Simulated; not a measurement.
Records of electronic-structure calculations.

## AlNi (Pm-3m): thermal expansion from first principles

The structure is cubic, space group Pm-3m (No. 221). The conventional cell has a = 2.862 Å, b = 2.862 Å, c = 2.862 Å, α = 90.00°, β = 90.00°, γ = 90.00°. Nearest to Al lie 8 Ni at 2.48 Å. Ni has 8 Al at 2.48 Å nearest. Farther neighbours are not listed.

| Item | Value |
| --- | --- |
| method | DFT PBEsol, scalar-relativistic, plane waves, PAW |
| program | unnamed code |
| settings of one run | cutoff 550 eV, 16×16×16 k-mesh, Methfessel-Paxton occupations, smearing width 0.2 eV, search for lower states off, highest temperature 900 K, menu sort converge, 4×4×4 q-mesh, PAW set soft 2 |
| cost | 7 runs, 57 min in all on 8 threads of Arm Neoverse V2, shared host (the runs of this entry) |
| notes | The database entry behind the starting cell differs from later determinations by our own check (about 0.2 % short). This run has no spin polarisation, although Ni can carry a moment. The program’s warnings: thermal expansion settings. The run has no spin polarisation although the cell holds an element with an open d or f shell; a magnetic state could change the volume and the force constants. |
| settings of these figures | PBEsol, 550 eV, k 16×16×16, q 4×4×4 |
| volume expansion coefficient at 298 K | 38.37 1e-6/K |
| C_P at 298 K | 23.12 J/mol-atom/K |
| entropy at 298 K | 26.57 J/mol-atom/K |
| isothermal bulk modulus at 298 K | 162.5 GPa |
| Grüneisen parameter at 298 K | 1.973 |
| volume at 298 K | 11.88 Å³/atom |
| principal linear expansion coefficients at 298 K | 12.79, 12.79, 12.79 1e-6/K |

Near room temperature AlNi expands by 38.4 × 10⁻⁶/K in volume by PBEsol, with C_P = 23.1 J/(mol K) per mole of atoms and B_T = 163 GPa. C_P at room temperature is 93 % of the classical 3R an atom; C_V is 91 %, and the rest is expansion work. In this metal the study includes the electrons' free energy, which adds a term that grows with temperature, so the heat capacities need not level off at 3R.

[Hosts, paths, dates, database ids (printed as entryN), source tags and the programs' standing remarks are cut or masked in the printed files.]

[A step with changed settings may run another functional than the one named; its input shows which.]
